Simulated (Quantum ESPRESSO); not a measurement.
**O K ELNES/XANES of NaHO (Cmcm) from DFT**

What does one-electron theory with a core hole give for the O K edge of NaHO (Cmcm)?

Method: X-ray absorption near-edge structure, plane-wave PAW PBEsol, one-electron final states by a Lanczos continued fraction, in Quantum ESPRESSO 7.5.

This is a report of a sequence of runs, with most program output left out.

### Step 1. Set-up

The structure is orthorhombic, space group Cmcm (No. 63). Conventional cell: a = 3.369 Å, b = 10.903 Å, c = 3.353 Å, α = 90.00°, β = 90.00°, γ = 90.00°. Nearest to Na lie 5 O at 2.28 to 2.40 Å. Nearest to O lie 1 H at 0.97 Å and 5 Na at 2.28 to 2.40 Å. Nearest to H lie 1 O at 0.97 Å. Farther neighbours and most contacts between anions are not listed.

### Step 2. Ground state of the crystal

The ground state comes first: it tells whether the system has a gap, which decides how the excited electron is treated.

The PAW data sets are made with ld1.x, with reconstruction data.

scf.in

```
&control
   calculation='scf', prefix='x', pseudo_dir='../pp', outdir='tmp', tprnfor=.true.
/
&system
   ibrav=0, nat=6, ntyp=4, nbnd=20
   ecutwfc=62, ecutrho=360
   occupations='smearing', smearing='mv', degauss=0.015
/
&electrons
   conv_thr=6.0e-08, electron_maxstep=120
   mixing_beta=0.5
/
ATOMIC_SPECIES
Na 1.0 Na.pbesol-spnl-kjpaw.UPF
O3 1.0 O.pbesol-n-kjpaw.UPF
O 1.0 O.pbesol-n-kjpaw.UPF
H 1.0 H.pbesol-n-kjpaw.UPF
CELL_PARAMETERS angstrom
  1.68429369 -5.45125842 0.00000000
  1.68429369 5.45125842 0.00000000
  0.00000000 0.00000000 3.35314460
ATOMIC_POSITIONS crystal
Na   0.66068900 0.33931100 0.25000000
Na   0.33931100 0.66068900 0.75000000
O3   0.13047435 0.86952565 0.75000000
O    0.86952565 0.13047435 0.25000000
H    0.95804366 0.04195634 0.25000000
H    0.04195634 0.95804366 0.75000000
K_POINTS automatic
8 8 8 0 0 0
```

Started as:

```bash
OMP_NUM_THREADS=1 mpirun --oversubscribe --bind-to none -np 4 pw.x -nk 4 -in scf.in > scf.out
```

Run time: 90 s. Hardware: 4 MPI ranks of AMD EPYC 7571, shared host; peak memory 0.13 GiB.

Absorbing atoms carry a label of their own (element plus a letter or digit), as the spectrum program needs them as separate species.

The mesh shows a gap of 3.04 eV, so the hole is first treated in a charged cell, without the excited electron.

### Step 3. Spectrum without a core hole, 

This cheap baseline ignores the attraction of the hole: it shows the absorber's empty states as they are in the ground state.

xspectra.in

```
&input_xspectra
   calculation='xanes_dipole', edge='K'
   prefix='x', outdir='tmp', xiabs=2, xe0=3.3973
   xonly_plot=.false., x_save_file='xanes.sav'
   xniter=3000, xcheck_conv=20, xerror=0.005
   xcoordcrys=.false., xepsilon(1)=1, xepsilon(2)=0, xepsilon(3)=0
/
&plot
   xnepoint=413, xemin=-10, xemax=45, terminator=.true., cut_occ_states=.true.
   xgamma=0.4
/
&pseudos
   filecore='../O.wfc'
/
&cut_occ
   cut_desmooth=0.1, cut_stepl=0.05, cut_stepu=0.05, cut_ierror=1e-5
/
7 7 7 0 0 0
```

Started as:

```bash
OMP_NUM_THREADS=1 mpirun --oversubscribe --bind-to none -np 4 xspectra.x -nk 4 -in xspectra.in > xspectra.out
```

Elapsed: 12 min, on 4 MPI ranks; peak memory 0.1 GiB.

The run was cut off at its time limit.

The time allowed ran out, so this step gives no result.

### Step 4. Supercell without a hole, the energy reference

The photon energy needs a difference of total energies, so the cell and mesh of the coming hole run are first run without a hole.

scf.in

```
&control
   calculation='scf', prefix='x', pseudo_dir='../pp', outdir='tmp', tprnfor=.true.
/
&system
   ibrav=0, nat=12, ntyp=3, nbnd=36
   ecutwfc=62, ecutrho=360
   occupations='fixed'
/
&electrons
   conv_thr=1.2e-07, electron_maxstep=120
   mixing_beta=0.5
/
ATOMIC_SPECIES
Na 1.0 Na.pbesol-spnl-kjpaw.UPF
O 1.0 O.pbesol-n-kjpaw.UPF
H 1.0 H.pbesol-n-kjpaw.UPF
CELL_PARAMETERS angstrom
  3.36858739 0.00000000 3.35314460
  -3.36858739 0.00000000 3.35314460
  1.68429369 -5.45125842 0.00000000
ATOMIC_POSITIONS crystal
Na   0.29465550 0.95534450 0.32137800
Na   0.79465550 0.45534450 0.32137800
Na   0.70534450 0.04465550 0.67862200
Na   0.20534450 0.54465550 0.67862200
O    0.80976282 0.94023718 0.26094870
O    0.30976282 0.44023717 0.26094870
O    0.19023718 0.05976282 0.73905130
O    0.69023718 0.55976282 0.73905130
H    0.14597817 0.10402183 0.91608732
H    0.64597817 0.60402183 0.91608732
H    0.85402183 0.89597817 0.08391268
H    0.35402183 0.39597817 0.08391268
K_POINTS automatic
4 4 4 0 0 0
```

Started as:

```bash
OMP_NUM_THREADS=1 mpirun --oversubscribe --bind-to none -np 4 pw.x -nk 4 -in scf.in > scf.out
```

Elapsed: 2.1 min, on 4 MPI ranks; peak memory 0.18 GiB.

Reference energy: -25873.460 eV with the cores included.

### Step 5. The atom with a core hole

The final state has one core electron fewer, so a PAW data set is made for an atom with that hole.

O.pbesol-n-kjpaw-1sch.ld1.in

```
&input
   title='O', zed=8., rel=1, iswitch=3, dft='PBESOL',
   config='1s1 2s2 2p5'
/
&inputp
   file_pseudopw='O.pbesol-n-kjpaw-1sch.UPF', author='',
   lpaw=.true.,
   pseudotype=3,
   lloc=-1,
   rcloc=1.1,
   which_augfun='PSQ',
   rmatch_augfun_nc=.true.,
   nlcc=.true.,
   new_core_ps=.true.,
   rcore=0.7,
   tm=.true.,
   zval=7,
   lgipaw_reconstruction=.true., use_paw_as_gipaw=.true.
/
4
2S  1  0  2.00  0.00  1.00  1.30  0.0
2S  1  0  0.00  1.00  1.00  1.30  0.0
2P  2  1  5.00  0.00  0.90  1.35  0.0
2P  2  1  0.00  0.05  0.90  1.35  0.0
```

Started as:

```bash
ld1.x < O.pbesol-n-kjpaw-1sch.ld1.in > O.pbesol-n-kjpaw-1sch.ld1.out
```

Elapsed: 1.1 s, on 1 MPI rank; peak memory 0.12 GiB.

Removing the core electron and adding it to the valence shell costs the free atom 532.9 eV.

### Step 6. Supercell with FCH, O atom 3

The holes are 4.8 Å apart. The excited electron is left out and a uniform background balances the charge.

The absorber has 1 H at 0.97 Å, 1 Na at 2.28 Å and 4 Na at 2.40 Å (distorted octahedral, site symmetry m2m).

Changes to scf.in since step 4:

```diff
@@ -4,5 +4,6 @@
 &system
-   ibrav=0, nat=12, ntyp=3, nbnd=36
+   ibrav=0, nat=12, ntyp=4, nbnd=36
    ecutwfc=62, ecutrho=360
    occupations='fixed'
+   tot_charge=1
 /
@@ -14,2 +15,3 @@
 Na 1.0 Na.pbesol-spnl-kjpaw.UPF
+O0 1.0 O.pbesol-n-kjpaw-1sch.UPF
 O 1.0 O.pbesol-n-kjpaw.UPF
@@ -25,3 +27,3 @@
 Na   0.20534450 0.54465550 0.67862200
-O    0.80976282 0.94023718 0.26094870
+O0   0.80976282 0.94023718 0.26094870
 O    0.30976282 0.44023717 0.26094870
```

Started as:

```bash
OMP_NUM_THREADS=1 mpirun --oversubscribe --bind-to none -np 4 pw.x -nk 4 -in scf.in > scf.out
```

Run time: 81 s. Hardware: 4 MPI ranks; peak memory 0.17 GiB.

Energy with the hole: -25341.349 eV, cores included.

### Step 7. Spectrum with FCH, O atom 3

The Lanczos recursion gives the spectrum without computing empty bands; each polarisation needs a run of its own on the full k mesh. xe0 is set between filled and empty states, and states below it are cut. The file of filecore holds the core orbital, taken from the hole-free data set.

Changes to xspectra.in since step 3:

```diff
@@ -2,3 +2,3 @@
    calculation='xanes_dipole', edge='K'
-   prefix='x', outdir='tmp', xiabs=2, xe0=3.3973
+   prefix='x', outdir='tmp', xiabs=2, xe0=3.5034
    xonly_plot=.false., x_save_file='xanes.sav'
@@ -17,2 +17,2 @@
 /
-7 7 7 0 0 0
+5 5 4 0 0 0
```

xspectra_1.in, as its differences from xspectra.in of step 7:

```diff
@@ -5,3 +5,3 @@
    xniter=3000, xcheck_conv=20, xerror=0.005
-   xcoordcrys=.false., xepsilon(1)=1, xepsilon(2)=0, xepsilon(3)=0
+   xcoordcrys=.false., xepsilon(1)=0, xepsilon(2)=1, xepsilon(3)=0
 /
```

xspectra_2.in, as its differences from xspectra_1.in of step 7:

```diff
@@ -5,3 +5,3 @@
    xniter=3000, xcheck_conv=20, xerror=0.005
-   xcoordcrys=.false., xepsilon(1)=0, xepsilon(2)=1, xepsilon(3)=0
+   xcoordcrys=.false., xepsilon(1)=0, xepsilon(2)=0, xepsilon(3)=1
 /
```

Started as:

```bash
OMP_NUM_THREADS=1 mpirun --oversubscribe --bind-to none -np 4 xspectra.x -nk 4 -in xspectra.in > xspectra.out
```

Run time: 15 min. Hardware: 4 MPI ranks; peak memory 0.11 GiB; 60 min of CPU time.

The O K spectrum, O atom 3, full core hole (charged cell) (energy from the lowest empty level; intensity scaled to a mean of 1 over the first 20 eV; the points at xe0, where the cut of filled states can leave a spike, are interpolated; polarised curves are means over the symmetry-equivalent atoms):

```
E (eV)  isotropic  ε ∥ x  ε ∥ y  ε ∥ z
  -2.0       0.05   0.02   0.10   0.03
  -1.5       0.06   0.03   0.13   0.03
  -1.0       0.08   0.03   0.18   0.04
  -0.5       0.12   0.04   0.27   0.04
   0.0       0.20   0.05   0.48   0.06
   0.5       0.39   0.08   1.01   0.09
   1.0       0.70   0.12   1.85   0.14
   1.5       1.16   0.17   3.11   0.19
   2.0       1.19   0.19   3.15   0.22
   2.5       0.73   0.29   1.54   0.37
   3.0       0.97   0.63   1.46   0.82
   3.5       1.06   0.68   1.64   0.86
   4.0       1.35   0.83   2.38   0.83
   4.5       1.21   0.90   1.91   0.83
   5.0       1.20   0.86   1.99   0.76
   5.5       1.33   0.78   2.36   0.86
   6.0       1.62   1.04   2.46   1.37
   6.5       1.64   1.23   1.98   1.72
   7.0       1.70   1.62   1.72   1.76
   7.5       1.54   1.83   1.31   1.48
   8.0       1.20   1.61   0.86   1.13
   8.5       0.79   1.00   0.59   0.77
   9.0       0.52   0.58   0.51   0.47
   9.5       0.52   0.51   0.58   0.47
  10.0       0.55   0.54   0.60   0.51
  10.5       0.61   0.70   0.73   0.41
  11.0       0.79   1.09   0.83   0.46
  11.5       0.81   1.13   0.72   0.59
  12.0       0.80   0.91   0.76   0.72
  12.5       0.78   0.69   0.92   0.73
  13.0       1.01   0.74   1.36   0.93
  13.5       1.32   0.99   1.67   1.30
  14.0       1.34   0.90   1.72   1.41
  14.5       1.20   0.69   1.84   1.08
  15.0       1.02   0.58   1.66   0.83
  15.5       0.88   0.56   1.22   0.85
  16.0       0.82   0.57   1.06   0.83
  16.5       0.85   0.67   0.97   0.92
  17.0       0.87   0.72   0.88   1.02
  17.5       0.88   0.81   0.95   0.87
  18.0       0.99   1.00   1.08   0.88
  18.5       1.06   1.13   1.15   0.89
  19.0       1.00   1.10   1.06   0.85
  19.5       0.97   1.08   1.01   0.83
  20.0       0.97   1.16   0.96   0.80
  20.5       0.92   1.23   0.85   0.67
  21.0       0.87   0.96   0.97   0.67
  21.5       0.84   0.71   1.10   0.71
  22.0       0.76   0.62   0.89   0.75
  22.5       0.75   0.64   0.89   0.71
  23.0       0.77   0.63   0.95   0.72
  23.5       0.73   0.58   0.81   0.80
  24.0       0.64   0.55   0.63   0.74
  24.5       0.53   0.51   0.48   0.59
  25.0       0.55   0.58   0.46   0.61
  25.5       0.55   0.64   0.46   0.53
  26.0       0.55   0.72   0.38   0.55
  26.5       0.54   0.69   0.34   0.61
  27.0       0.47   0.48   0.40   0.53
  27.5       0.42   0.37   0.45   0.43
  28.0       0.40   0.32   0.49   0.41
  28.5       0.40   0.32   0.48   0.41
  29.0       0.41   0.34   0.43   0.46
  29.5       0.41   0.39   0.41   0.43
  30.0       0.44   0.49   0.38   0.45
  30.5       0.49   0.53   0.38   0.55
  31.0       0.50   0.47   0.37   0.67
  31.5       0.54   0.52   0.37   0.74
  32.0       0.53   0.54   0.41   0.66
```

Main maxima below 24 eV (height): 1.8 eV (1.33), 3.9 eV (1.36), 4.7 eV (1.26), 7.1 eV (1.72), 13.8 eV (1.39) and 18.5 eV (1.06). A K edge sees empty p states on the absorber.

The hole costs E(hole) − E(ground) = 532.11 eV, and the lowest empty level of the hole cell lies at 4.65 eV, which puts the zero at 536.76 eV. One term is added: -8.91 eV, since the hole is spin-paired here and a spin-polarised one costs that much less in the free atom (computed apart). The photon energy is then 527.85 eV. The functional and the charged cell's background leave an error in such absolute values: in the free atom PBEsol prices this hole 2.1 eV below PBE (computed apart), and PBE is itself good to a few eV.

### Step 8. Another broadening

The final state's lifetime shortens with energy, so measured features broaden above the edge; the saved Lanczos coefficients are redrawn with a width that grows.

xspectra_plot.in

```
&input_xspectra
   calculation='xanes_dipole', edge='K'
   prefix='x', outdir='tmp', xiabs=2, xe0=3.5034
   xonly_plot=.true., x_save_file='xanes.sav'
   xniter=3000, xcheck_conv=20, xerror=0.005
   xcoordcrys=.false., xepsilon(1)=1, xepsilon(2)=0, xepsilon(3)=0
/
&plot
   xnepoint=413, xemin=-10, xemax=45, terminator=.true., cut_occ_states=.true.
   gamma_mode='variable', gamma_energy(1)=4, gamma_energy(2)=25, gamma_value(1)=0.3, gamma_value(2)=2.5
/
&pseudos
   filecore='../O.wfc'
/
&cut_occ
   cut_desmooth=0.1, cut_stepl=0.05, cut_stepu=0.05, cut_ierror=1e-5
/
5 5 4 0 0 0
```

Started as:

```bash
OMP_NUM_THREADS=1 xspectra.x -in xspectra_plot.in > xspectra_plot.out
```

Elapsed: 11 s, on 1 MPI rank; peak memory 0.05 GiB.

With a Lorentzian half width 0.3 eV up to 4 eV, rising linearly to 2.5 eV at 25 eV (counted from xe0, 1.1 eV below the zero used here), the maxima are 1.8 eV (1.57), 3.1 eV (1.11), 3.9 eV (1.39), 6.5 eV (1.58) and 13.9 eV (1.05).

### Step 9. Another broadening

The saved Lanczos coefficients are redrawn with another constant width, to see how the features depend on it.

Changes to xspectra_plot.in since step 8:

```diff
@@ -9,3 +9,3 @@
    xnepoint=413, xemin=-10, xemax=45, terminator=.true., cut_occ_states=.true.
-   gamma_mode='variable', gamma_energy(1)=4, gamma_energy(2)=25, gamma_value(1)=0.3, gamma_value(2)=2.5
+   xgamma=0.15
 /
```

Wall time 11 s (1 MPI rank); peak memory 0.05 GiB.

With a Lorentzian half width 0.15 eV, the maxima are 1.8 eV (2.00), 3.9 eV (2.05), 6.1 eV (2.05), 6.7 eV (1.76), 7.3 eV (2.16) and 13.7 eV (1.71).

### Step 10. Spectrum with FCH, other settings, O atom 3

This attempt departs from the first core-hole run: cut_occ_states from yes to no.

Changes to xspectra.in since step 7:

```diff
@@ -8,3 +8,3 @@
 &plot
-   xnepoint=413, xemin=-10, xemax=45, terminator=.true., cut_occ_states=.true.
+   xnepoint=413, xemin=-10, xemax=45, terminator=.true., cut_occ_states=.false.
    xgamma=0.4
@@ -17,2 +17,2 @@
 /
-5 5 4 0 0 0
+3 3 3 0 0 0
```

Started as:

```bash
OMP_NUM_THREADS=1 mpirun --oversubscribe --bind-to none -np 4 xspectra.x -nk 4 -in xspectra.in > xspectra.out
```

The job ended after 4 min (4 MPI ranks; peak memory 0.05 GiB).

The run was cut off at its time limit.

The fault put into the input: transitions to filled states aren't cut.

The first core-hole run, which has the sound setting, is the one that is kept.

### Step 11. Supercell with XCH, O atom 3

The holes are 4.8 Å apart. The excited electron is kept in the cell, where it fills the lowest empty states and screens the hole.

Changed against the first core-hole run: core hole to XCH.

Changes to scf.in since step 6:

```diff
@@ -4,6 +4,5 @@
 &system
-   ibrav=0, nat=12, ntyp=4, nbnd=36
+   ibrav=0, nat=12, ntyp=4, nbnd=40
    ecutwfc=62, ecutrho=360
-   occupations='fixed'
-   tot_charge=1
+   occupations='smearing', smearing='gaussian', degauss=0.003
 /
```

Started as:

```bash
OMP_NUM_THREADS=1 mpirun --oversubscribe --bind-to none -np 4 pw.x -nk 4 -in scf.in > scf.out
```

Elapsed: 77 s, on 4 MPI ranks; peak memory 0.17 GiB.

Energy with the hole: -25335.749 eV, cores included.

### Step 12. Spectrum with XCH, O atom 3

Changed against the first core-hole run: core hole to XCH.

xspectra.in

```
&input_xspectra
   calculation='xanes_dipole', edge='K'
   prefix='x', outdir='tmp', xiabs=2, xe0=5.2383
   xonly_plot=.false., x_save_file='xanes.sav'
   xniter=3000, xcheck_conv=20, xerror=0.005
   xcoordcrys=.false., xepsilon(1)=1, xepsilon(2)=0, xepsilon(3)=0
/
&plot
   xnepoint=413, xemin=-10, xemax=45, terminator=.true., cut_occ_states=.true.
   xgamma=0.4
/
&pseudos
   filecore='../O.wfc'
/
&cut_occ
   cut_desmooth=0.1, cut_stepl=0.05, cut_stepu=0.05, cut_ierror=1e-5
/
5 5 4 0 0 0
```

Started as:

```bash
OMP_NUM_THREADS=1 mpirun --oversubscribe --bind-to none -np 4 xspectra.x -nk 4 -in xspectra.in > xspectra.out
```

Run time: 8.6 min. Hardware: 4 MPI ranks; peak memory 0.05 GiB.

The run was cut off at its time limit.

The time allowed ran out, so this step gives no result.

### Step 13. The atom with a core hole

The transition-state run needs a data set with half a core electron removed.

O.pbesol-n-kjpaw-1shch.ld1.in

```
&input
   title='O', zed=8., rel=1, iswitch=3, dft='PBESOL',
   config='1s1.5 2s2 2p4.5'
/
&inputp
   file_pseudopw='O.pbesol-n-kjpaw-1shch.UPF', author='',
   lpaw=.true.,
   pseudotype=3,
   lloc=-1,
   rcloc=1.1,
   which_augfun='PSQ',
   rmatch_augfun_nc=.true.,
   nlcc=.true.,
   new_core_ps=.true.,
   rcore=0.7,
   tm=.true.,
   zval=6.5,
   lgipaw_reconstruction=.true., use_paw_as_gipaw=.true.
/
4
2S  1  0  2.00  0.00  1.00  1.30  0.0
2S  1  0  0.00  1.00  1.00  1.30  0.0
2P  2  1  4.50  0.00  0.90  1.35  0.0
2P  2  1  0.00  0.05  0.90  1.35  0.0
```

Started as:

```bash
ld1.x < O.pbesol-n-kjpaw-1shch.ld1.in > O.pbesol-n-kjpaw-1shch.ld1.out
```

Run time: 1.1 s. Hardware: 1 MPI rank; peak memory 0.13 GiB.

### Step 14. Supercell with HCH, O atom 3

The holes are 4.8 Å apart. Half a hole is Slater's transition state, a compromise that weakens the attraction.

Changed against the first core-hole run: core hole from full to half.

Changes to scf.in since step 11:

```diff
@@ -4,5 +4,6 @@
 &system
-   ibrav=0, nat=12, ntyp=4, nbnd=40
+   ibrav=0, nat=12, ntyp=4, nbnd=36
    ecutwfc=62, ecutrho=360
-   occupations='smearing', smearing='gaussian', degauss=0.003
+   occupations='fixed'
+   tot_charge=0.5
 /
@@ -14,3 +15,3 @@
 Na 1.0 Na.pbesol-spnl-kjpaw.UPF
-O0 1.0 O.pbesol-n-kjpaw-1sch.UPF
+O0 1.0 O.pbesol-n-kjpaw-1shch.UPF
 O 1.0 O.pbesol-n-kjpaw.UPF
```

Started as:

```bash
OMP_NUM_THREADS=1 mpirun --oversubscribe --bind-to none -np 4 pw.x -nk 4 -in scf.in > scf.out
```

Wall time 70 s (4 MPI ranks); peak memory 0.17 GiB.

Energy with the hole: -25615.493 eV, cores included.

### Step 15. Spectrum with HCH, O atom 3

Changed against the first core-hole run: core hole from full to half.

Changes to xspectra.in since step 12:

```diff
@@ -2,3 +2,3 @@
    calculation='xanes_dipole', edge='K'
-   prefix='x', outdir='tmp', xiabs=2, xe0=5.2383
+   prefix='x', outdir='tmp', xiabs=2, xe0=3.4433
    xonly_plot=.false., x_save_file='xanes.sav'
```

Started as:

```bash
OMP_NUM_THREADS=1 mpirun --oversubscribe --bind-to none -np 4 xspectra.x -nk 4 -in xspectra.in > xspectra.out
```

Elapsed: 4.7 min, on 4 MPI ranks; peak memory 0.05 GiB.

The run was cut off at its time limit.

The time allowed ran out, so this step gives no result.

### Step 16. Supercell with FCH, O atom 3

This attempt departs from the first core-hole run: occupations to [fd, 0.1].

Changes to scf.in since step 14:

```diff
@@ -4,6 +4,6 @@
 &system
-   ibrav=0, nat=12, ntyp=4, nbnd=36
+   ibrav=0, nat=12, ntyp=4, nbnd=39
    ecutwfc=62, ecutrho=360
-   occupations='fixed'
-   tot_charge=0.5
+   occupations='smearing', smearing='fd', degauss=0.1
+   tot_charge=1
 /
@@ -15,3 +15,3 @@
 Na 1.0 Na.pbesol-spnl-kjpaw.UPF
-O0 1.0 O.pbesol-n-kjpaw-1shch.UPF
+O0 1.0 O.pbesol-n-kjpaw-1sch.UPF
 O 1.0 O.pbesol-n-kjpaw.UPF
```

Started as:

```bash
OMP_NUM_THREADS=1 mpirun --oversubscribe --bind-to none -np 4 pw.x -nk 4 -in scf.in > scf.out
```

It took 62 s on 4 MPI ranks; peak memory 0.05 GiB.

The run was cut off at its time limit.

The fault put into the input: the smearing is far too wide.

The first core-hole run, which has the sound setting, is the one that is kept.

### Step 17. Summary of results

| Item | Value |
| --- | --- |
| absorber and edge | O K, atom 3 of the ground-state input (counted from 1) |
| surroundings | 1 H at 0.97 Å, 1 Na at 2.28 Å and 4 Na at 2.40 Å (distorted octahedral, site symmetry m2m) |
| highest intensity below 16 eV | 7.1 eV above the zero, height 1.72 |
| photon energy of the zero, with the added terms | 527.9 eV (raw 536.8 eV; PBEsol puts this hole about 2 eV below PBE, itself good to a few eV) |

In words: The O K edge of atom 3, with 1 H at 0.97 Å, 1 Na at 2.28 Å and 4 Na at 2.40 Å (distorted octahedral, site symmetry m2m), has its highest intensity of the first 16 eV at 7.1 eV above the zero, near 535 eV in photon energy (PBEsol puts this hole about 2 eV below PBE, itself good to a few eV), 1.7 times the mean level of the first 20 eV (Lorentzian half width 0.4 eV). At the O K edge of atom 3 polarisation matters most near 1.8 eV, where the curves differ by 3.4 on this scale. The holes are only 4.8 Å apart, so the shape is probably not converged with cell size; no larger cell was run here. The structure is a computed Materials Project entry and may be a hypothetical form.

[Logs are printed without paths, hosts, clocks, repeated set-up lines and the standing remarks that a program may print on its own settings, such as how far it seeks lower states.]

[Hosts, paths, dates, database ids (printed as entryN), source tags and the programs' standing remarks are cut or masked in the printed files.]

[Lists of maxima count a maximum above −3 eV only where it reaches 4 % of the highest in the window and stands out from its surroundings by 2 % of it (1.5 % where it reaches 55 %); shoulders and weaker maxima are passed over, and of the rest the first, up to two pre-edge ones and the few strongest are named.]
